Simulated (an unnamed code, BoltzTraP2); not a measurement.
# BP: deformation potentials from strained cells

Wanted: volume and shear deformation potentials of BP, with elastic constants from the same runs.

Calculated with the unnamed code; DFT LDA, scalar-relativistic, plane waves, PAW.

### 1. The structure

It takes space group F-43m (No. 216, cubic). Conventional cell: a = 4.538 Å, b = 4.538 Å, c = 4.538 Å, α = 90.00°, β = 90.00°, γ = 90.00°. Nearest to B lie 4 P at 1.97 Å. Nearest to P lie 4 B at 1.97 Å. Farther neighbours are not listed.

As a file:

```cif
data_structure
_symmetry_space_group_name_H-M 'F-43m'
_symmetry_Int_Tables_number 216
_cell_length_a 4.5380
_cell_length_b 4.5380
_cell_length_c 4.5380
_cell_angle_alpha 90.000
_cell_angle_beta 90.000
_cell_angle_gamma 90.000
_cell_volume 93.45
loop_
_atom_site_label
_atom_site_type_symbol
_atom_site_symmetry_multiplicity
_atom_site_Wyckoff_symbol
_atom_site_fract_x
_atom_site_fract_y
_atom_site_fract_z
_atom_site_occupancy
B1 B 4 a 0.00000 0.00000 0.00000 1
P1 P 4 c 0.25000 0.25000 0.25000 1
```

### 2. Run at the given cell

The cell keeps its given size, so that the results do not carry the functional's error in volume. Symmetry or small forces leave the ions in place.

File input.yaml:

```yaml
crystal:
  lattice:
    - [0.0, 2.269, 2.269]
    - [2.269, 0.0, 2.269]
    - [2.269, 2.269, 0.0]
  atoms:
    - { symbol: B, position: [0.0, 0.0, 0.0] }
    - { symbol: P, position: [0.75, 0.75, 0.75] }
kpoints:
  mp_grid: { grid: [10, 10, 10] }
hamiltonian:
  xc: lda
scf:
  occupations: { method: gaussian, width: 0.02 }
output:
  forces: true
  stress: true
  eigenvalues: true
  populations: true
  write_density: true
  write_potential: true
  elf: true
  volumetric_format: npy
```

Command:

```
$ dft run input.yaml --threads 2 --pin off --max-ram 5120MiB --backend cpu --events-out ev --progress --plain --runs-dir out
```

Numbers of over 12 decimals in the logs are rounded to 6 here.

The program printed:

```text
Engine: dft, aarch64-unknown-linux-gnu
Pseudopotentials: kind: paw
Pseudopotential: B, paw, valence charge 3, recommended cutoff 420 eV (normal), B.paw
Pseudopotential: P, paw, valence charge 5, recommended cutoff 420 eV (normal), P.paw
Functional definition: SPW92
  exchange = slater_x
  correlation = pw_c
Crystal: 2 atoms, lattice volume = 23.363 Å³
Basis set: ecut = 420 eV, 459 PW (Γ)
[...]
k-point 1: bands = ["-6.1602", "7.7645", "8.7624", "8.7624", "12.8361", "12.8361", "12.8540", "16.9163"]
  k-point 2: bands = ["-5.6275", "5.4335", "8.2064", "8.2064", "13.0503", "13.5479", "13.5479", "18.0341"]
  k-point 46: bands = ["-1.2641", "1.0461", "3.5165", "3.6783", "13.5905", "14.3669", "17.2449", "17.6257"]
--- Löwdin populations: 2 sites ---
  site symbol       q [e]
     0      B      3.6820
     1      P      4.2570
  spilling = 0.007613 (of n_electrons = 8.000000)
[key lines of the parts left out:]
SCF converged after 6 iterations
Free energy (F): -876.625534 eV
Fermi energy:    9.648945 eV
P = ⅓ Tr σ = -5.2263 GPa (-52.263 kbar)
```

The job ended after 1.1 s (2 threads of Arm Neoverse V1, shared host; peak memory 0.27 GiB; 2 s of CPU time).

Numbers from this step:

```
free energy                         : -876.6255 eV
pressure                            : -5.226 GPa
energy per atom                     : -438.3128 eV
volume per atom                     : 11.68 Å³
VBM k                               : 0, 0, 0
CBM k                               : 0, 0.4, 0.4
gap on the ground-state mesh        : 1.187 eV
direct gap on the ground-state mesh : 3.376 eV
```

At this level the gap is 1.19 eV on the k-mesh of the self-consistent run, which can miss the band edges.

### 3. Effective masses

Central differences along 13 directions give the curvature at each extremum. Two step lengths are used, which the caption names.

input.yaml, the sections that differ from step 2:

```yaml
scf:
  occupations: { method: gaussian, width: 0.01 }
  n_extra_bands: 8
output:
  eigenvalues: true
  eigenstates:
    kpoints:
      - [0.0, 0.41258618, 0.41258618]
      - [0.0, 0.415475161, 0.415475161]
      - [0.002888981, 0.41258618, 0.415475161]
      - [0.002888981, 0.415475161, 0.41258618]
      - [0.002042818, 0.414628998, 0.416671815]
      - [-0.002042818, 0.414628998, 0.41258618]
      - [0.002042818, 0.416671815, 0.414628998]
      - [-0.002042818, 0.41258618, 0.414628998]
      [... 98 more points cut here ...]
checkpoint:
  read: start.run
  write: ck
  compress: false
  write_wavefunctions: false
  write_every: 100000
# crystal, kpoints, hamiltonian: as in step 2
```

The program printed:

```text
[...]
Crystal: 2 atoms, lattice volume = 23.363 Å³
Basis set: ecut = 420 eV, 459 PW (Γ)
Bands: 12, of which v1, the nominal top of the filled ones, is band 4 counted from 1 (3 counted from 0)
Symmetry: 24 space group operations
[...]
k-points: 47 of 1000 (time reversal used)
[...]
Fermi energy:    9.649030 eV
[...]
--- Band table (eV; the first three rows and the last of 47) ---
  k-point 0: bands = [-6.3400, 9.0554, 9.0554, 9.0554, 12.4317, 12.4317, 12.4317, 16.4057, ... 4 higher]
  k-point 1: bands = [-6.1602, 7.7645, 8.7624, 8.7624, 12.8361, 12.8361, 12.8540, 16.9163, ... 4 higher]
  k-point 2: bands = [-5.6275, 5.4335, 8.2064, 8.2064, 13.0503, 13.5479, 13.5479, 18.0341, ... 4 higher]
  k-point 46: bands = [-1.2641, 1.0461, 3.5165, 3.6783, 13.5905, 14.3669, 17.2449, 17.6257, ... 4 higher]
[key lines of the parts left out:]
SCF converged after 3 iterations
Free energy (F): -876.625534 eV
```

Elapsed: 2.1 s, on 2 threads; peak memory 0.26 GiB; 4 s of CPU time.

This step gave:

```
gap                             : 1.183 eV
least direct gap at the extrema : 3.376 eV
```

Principal masses from central differences at 0.008 and 0.03 1/Å; none where several bands meet, where no mass tensor could be fitted or where the gap at the point is too small for a parabola. Band extrema:

```
      band     point  k1      k2      k3  valleys in the zone  degeneracy  E - E_VBM (eV)  direct gap there (eV)  m1 (m_e)  m2 (m_e)  m3 (m_e)  DOS mass of one valley (m_e)  conductivity mass (m_e)  non-parabolicity (1/eV)
conduction  Γ-X 0.83   0  0.4126  0.4126                    6           1           1.183                  5.115     0.225     0.225      1.23                         0.396                    0.309                        -
   valence         Γ   0       0       0                    1           3               0                  3.376         -         -         -                             -                        -                        -
```

The refined gap is 1.183 eV, 4 meV under the value on the ground-state mesh, which misses an extremum. The valence top is threefold here, which spin–orbit coupling would split.

### 4. Strained cell: uniform, +0.5 %

Uniform scaling of the cell gives the volume potentials and the stiffness against it.

The cell differs from the one that the last finished run ended in (a 3.209 → 3.225 Å, b 3.209 → 3.225 Å, c 3.209 → 3.225 Å).

File input.yaml:

```yaml
crystal:
  lattice:
    - [0.0, 2.280345, 2.280345]
    - [2.280345, 0.0, 2.280345]
    - [2.280345, 2.280345, 0.0]
  atoms:
    - { symbol: B, position: [0.0, 0.0, 0.0] }
    - { symbol: P, position: [0.75, 0.75, 0.75] }
kpoints:
  mp_grid: { grid: [8, 8, 8] }
hamiltonian:
  xc: lda
scf:
  occupations: { method: gaussian, width: 0.01 }
  n_extra_bands: 8
output:
  forces: true
  stress: true
  eigenvalues: true
  eigenstates:
    kpoints:
      - [0.0, 0.41258618, 0.41258618]
      - [0.41258618, 0.0, 0.41258618]
      - [0.41258618, 0.41258618, 0.0]
      - [0.0, 0.0, 0.0]
  write_potential: true
  volumetric_format: npy
```

The program printed:

```text
[...]
Crystal: 2 atoms, lattice volume = 23.715 Å³
Basis set: ecut = 420 eV, 459 PW (Γ)
Bands: 12, of which v1, the nominal top of the filled ones, is band 4 counted from 1 (3 counted from 0)
Symmetry: 24 space group operations
[...]
k-points: 29 of 512 (time reversal used)
[...]
--- Band table (eV; the first three rows and the last of 29) ---
  k-point 0: bands = [-6.4102, 8.8544, 8.8544, 8.8544, 12.2077, 12.2077, 12.2077, 15.9780, ... 4 higher]
  k-point 1: bands = [-6.1331, 7.0287, 8.4339, 8.4339, 12.7032, 12.7867, 12.7867, 16.7702, ... 4 higher]
  k-point 2: bands = [-5.3205, 4.0774, 7.7559, 7.7559, 12.7475, 13.5457, 13.5457, 18.1965, ... 4 higher]
  k-point 28: bands = [-1.3938, 0.9778, 3.2501, 3.4498, 14.0873, 15.4709, 15.9126, 16.2026, ... 4 higher]
[key lines of the parts left out:]
SCF converged after 6 iterations
Free energy (F): -876.609632 eV
Fermi energy:    9.470171 eV
P = ⅓ Tr σ = -7.4749 GPa (-74.749 kbar)
```

It took 0.88 s on 2 threads; peak memory 0.25 GiB; 1.6 s of CPU time.

From the run's Fermi level; bands 1 to 4 are filled. Levels at the listed points:

```
    k1      k2      k3  band 2 (eV)  band 3 (eV)  band 4 (eV)  band 5 (eV)  band 6 (eV)  band 7 (eV)
     0  0.4126  0.4126       -7.854       -4.497       -4.497       0.5851        1.535        10.34
0.4126       0  0.4126       -7.854       -4.497       -4.497       0.5851        1.535        10.34
0.4126  0.4126       0       -7.854       -4.497       -4.497       0.5851        1.535        10.34
     0       0       0      -0.6158      -0.6158      -0.6158        2.738        2.738        2.738
```

The pressure is -7.47 GPa.

The run ends at a pressure of -7.47 GPa.

### 5. Strained cell: uniform, -0.5 %

The same strain reversed: the difference of the two runs gives the linear term.

The cell differs from the one that the last finished run ended in (a 3.225 → 3.193 Å, b 3.225 → 3.193 Å, c 3.225 → 3.193 Å).

input.yaml: that of step 4 with these lines changed.

```diff
@@ -2,5 +2,5 @@
   lattice:
-    - [0.0, 2.280345, 2.280345]
-    - [2.280345, 0.0, 2.280345]
-    - [2.280345, 2.280345, 0.0]
+    - [0.0, 2.257655, 2.257655]
+    - [2.257655, 0.0, 2.257655]
+    - [2.257655, 2.257655, 0.0]
   atoms:
```

The program printed:

```text
[...]
Crystal: 2 atoms, lattice volume = 23.015 Å³
Basis set: ecut = 420 eV, 459 PW (Γ)
Bands: 12, of which v1, the nominal top of the filled ones, is band 4 counted from 1 (3 counted from 0)
Symmetry: 24 space group operations
[...]
k-points: 29 of 512 (time reversal used)
[...]
--- Band table (eV; the first three rows and the last of 29) ---
  k-point 0: bands = [-6.2675, 9.2615, 9.2615, 9.2615, 12.6609, 12.6609, 12.6609, 16.8417, ... 4 higher]
  k-point 1: bands = [-5.9835, 7.4055, 8.8304, 8.8304, 13.2002, 13.2548, 13.2548, 17.5841, ... 4 higher]
  k-point 2: bands = [-5.1494, 4.3950, 8.1380, 8.1380, 13.3020, 14.0172, 14.0172, 18.8798, ... 4 higher]
  k-point 28: bands = [-1.0702, 1.2638, 3.4871, 3.6857, 14.4915, 15.9481, 16.5046, 16.7865, ... 4 higher]
[key lines of the parts left out:]
SCF converged after 6 iterations
Free energy (F): -876.632375 eV
Fermi energy:    9.861915 eV
P = ⅓ Tr σ = -2.7995 GPa (-27.995 kbar)
```

The job ended after 0.88 s (2 threads; peak memory 0.25 GiB).

From the run's Fermi level; bands 1 to 4 are filled. Levels at the listed points:

```
    k1      k2      k3  band 2 (eV)  band 3 (eV)  band 4 (eV)  band 5 (eV)  band 6 (eV)  band 7 (eV)
     0  0.4126  0.4126       -7.936       -4.584       -4.584       0.5642        1.518         10.6
0.4126       0  0.4126       -7.936       -4.584       -4.584       0.5642        1.518         10.6
0.4126  0.4126       0       -7.936       -4.584       -4.584       0.5642        1.518         10.6
     0       0       0      -0.6004      -0.6004      -0.6004        2.799        2.799        2.799
```

The pressure is -2.80 GPa.

The run ends at a pressure of -2.80 GPa.

### 6. Strained cell: along z, +0.5 %

A stretch along z lowers the symmetry: it can split degenerate edges and shift valleys on the z axis against those on x and y.

The cell differs from the one that the last finished run ended in (a 3.193 → 3.217 Å, b 3.193 → 3.217 Å, c 3.193 → 3.209 Å).

input.yaml: that of step 5 with these lines changed.

```diff
@@ -2,5 +2,5 @@
   lattice:
-    - [0.0, 2.257655, 2.257655]
-    - [2.257655, 0.0, 2.257655]
-    - [2.257655, 2.257655, 0.0]
+    - [0.0, 2.269, 2.280345]
+    - [2.269, 0.0, 2.280345]
+    - [2.269, 2.269, 0.0]
   atoms:
```

The program printed:

```text
[...]
Crystal: 2 atoms, lattice volume = 23.480 Å³
Basis set: ecut = 420 eV, 459 PW (Γ)
Bands: 12, of which v1, the nominal top of the filled ones, is band 4 counted from 1 (3 counted from 0)
Symmetry: 8 space group operations
[...]
k-points: 59 of 512 (time reversal used)
[...]
--- Band table (eV; the first three rows and the last of 59) ---
  k-point 0: bands = [-6.3631, 8.9563, 9.0051, 9.0051, 12.3481, 12.3481, 12.3756, 16.2628, ... 4 higher]
  k-point 1: bands = [-6.0837, 7.1530, 8.5462, 8.5837, 12.8609, 12.9344, 12.9544, 17.0387, ... 4 higher]
  k-point 2: bands = [-5.2640, 4.1823, 7.8573, 7.9068, 12.9285, 13.6965, 13.7081, 18.4232, ... 4 higher]
  k-point 58: bands = [-1.5961, 0.4973, 4.9360, 4.9360, 10.3362, 10.5864, 20.8833, 20.8833, ... 4 higher]
[key lines of the parts left out:]
SCF converged after 6 iterations
Free energy (F): -876.619207 eV
Fermi energy:    9.597040 eV
P = ⅓ Tr σ = -5.9811 GPa (-59.811 kbar)
```

Run time: 1.4 s. Hardware: 2 threads; peak memory 0.27 GiB.

From the run's Fermi level; bands 1 to 4 are filled. Levels at the listed points:

```
    k1      k2      k3  band 2 (eV)  band 3 (eV)  band 4 (eV)  band 5 (eV)  band 6 (eV)  band 7 (eV)
     0  0.4126  0.4126       -7.861       -4.545       -4.534       0.5595        1.515        10.36
0.4126       0  0.4126       -7.861       -4.545       -4.534       0.5595        1.515        10.36
0.4126  0.4126       0       -7.915        -4.49        -4.49       0.6233        1.566        10.43
     0       0       0      -0.6407       -0.592       -0.592        2.751        2.751        2.779
```

The run ends at a pressure of -5.98 GPa.

### 7. Strained cell: along z, -0.5 %

The opposite sign, so that central differences cancel the even orders.

The cell differs from the one that the last finished run ended in (a 3.217 → 3.201 Å, b 3.217 → 3.201 Å, γ 59.8 → 60.2°).

input.yaml: that of step 6 with these lines changed.

```diff
@@ -2,4 +2,4 @@
   lattice:
-    - [0.0, 2.269, 2.280345]
-    - [2.269, 0.0, 2.280345]
+    - [0.0, 2.269, 2.257655]
+    - [2.269, 0.0, 2.257655]
     - [2.269, 2.269, 0.0]
```

The program printed:

```text
[...]
Crystal: 2 atoms, lattice volume = 23.246 Å³
Basis set: ecut = 420 eV, 459 PW (Γ)
Bands: 12, of which v1, the nominal top of the filled ones, is band 4 counted from 1 (3 counted from 0)
Symmetry: 8 space group operations
[...]
k-points: 59 of 512 (time reversal used)
[...]
--- Band table (eV; the first three rows and the last of 59) ---
  k-point 0: bands = [-6.3156, 9.1083, 9.1083, 9.1569, 12.4898, 12.5175, 12.5175, 16.5508, ... 4 higher]
  k-point 1: bands = [-6.0339, 7.2786, 8.6781, 8.7160, 13.0243, 13.0991, 13.1039, 17.3100, ... 4 higher]
  k-point 2: bands = [-5.2070, 4.2882, 7.9846, 8.0342, 13.1133, 13.8513, 13.8677, 18.6510, ... 4 higher]
  k-point 58: bands = [-1.4316, 0.6426, 4.9670, 4.9670, 10.3804, 10.6215, 21.1067, 21.1067, ... 4 higher]
[key lines of the parts left out:]
SCF converged after 6 iterations
Free energy (F): -876.626797 eV
Fermi energy:    9.724792 eV
P = ⅓ Tr σ = -4.4231 GPa (-44.231 kbar)
```

It took 1.3 s on 2 threads; peak memory 0.27 GiB.

From the run's Fermi level; bands 1 to 4 are filled. Levels at the listed points:

```
    k1      k2      k3  band 2 (eV)  band 3 (eV)  band 4 (eV)  band 5 (eV)  band 6 (eV)  band 7 (eV)
     0  0.4126  0.4126       -7.922       -4.538       -4.527       0.5982        1.546        10.45
0.4126       0  0.4126       -7.922       -4.538       -4.527       0.5982        1.546        10.45
0.4126  0.4126       0       -7.867       -4.583       -4.583       0.5336        1.494        10.51
     0       0       0      -0.6165      -0.6165      -0.5678        2.765        2.793        2.793
```

The run ends at a pressure of -4.42 GPa.

### 8. Strained cell: shear along [111], +0.5 %

A shear along [111] gives the trigonal potential and C44. The ions follow it, since the sublattices can shift against each other.

The cell differs from the one that the last finished run ended in (a 3.201 → 3.225 Å, b 3.201 → 3.225 Å, c 3.209 → 3.225 Å, α 59.9 → 59.3°, β 59.9 → 59.3°, γ 60.2 → 59.3°).

input.yaml: that of step 7 with these lines changed.

```diff
@@ -2,5 +2,5 @@
   lattice:
-    - [0.0, 2.269, 2.257655]
-    - [2.269, 0.0, 2.257655]
-    - [2.269, 2.269, 0.0]
+    - [0.02269, 2.280345, 2.280345]
+    - [2.280345, 0.02269, 2.280345]
+    - [2.280345, 2.280345, 0.02269]
   atoms:
@@ -27 +27,5 @@
   volumetric_format: npy
+relax:
+  adjacent_minimum: "off"
+  f_tol: 0.002
+  max_steps: 30
```

The program printed:

```text
[...]
k-point 64: bands = [-3.1308, 0.0342, 7.4151, 7.4151, 13.0264, 13.8105, 13.8105, 19.0822, ... 4 higher]
--- Relaxed structure (4 steps of the walk, 4 accepted, 0 SCFs on fresh bases) ---
  F+E_penalty+E_count = -876.61968155 eV   max|allowed force component| = 1.926e-4 eV/Å
  atoms:
    - { symbol: B, position: [-0.000378787, -0.000378787, -0.000378787] }
    - { symbol: P, position: [0.750379, 0.750379, 0.750379] }
[key lines of the parts left out:]
SCF converged after 3 iterations
Free energy (F): -876.619682 eV
Fermi energy:    9.682998 eV
P = ⅓ Tr σ = -5.1748 GPa (-51.748 kbar)
```

The job ended after 4.3 s (2 threads; peak memory 0.29 GiB).

From the run's Fermi level; bands 1 to 4 are filled. Levels at the listed points:

```
    k1      k2      k3  band 2 (eV)  band 3 (eV)  band 4 (eV)  band 5 (eV)  band 6 (eV)  band 7 (eV)
     0  0.4126  0.4126       -7.912       -4.637       -4.477       0.5475        1.521        10.42
0.4126       0  0.4126       -7.912       -4.637       -4.477       0.5475        1.521        10.42
0.4126  0.4126       0       -7.912       -4.637       -4.477       0.5475        1.521        10.42
     0       0       0      -0.7076      -0.5848      -0.5848        2.571        2.836        2.836
```

[end of part 1 of 2]

[Launcher and loader lines and one remark on files are left out of these logs.]

[Logs are printed without paths, hosts, clocks, repeated set-up lines and the standing remarks that a program may print on its own settings, such as how far it seeks lower states.]

[Hosts, paths, dates, database ids (printed as entryN), source tags and the programs' standing remarks are cut or masked in the printed files.]
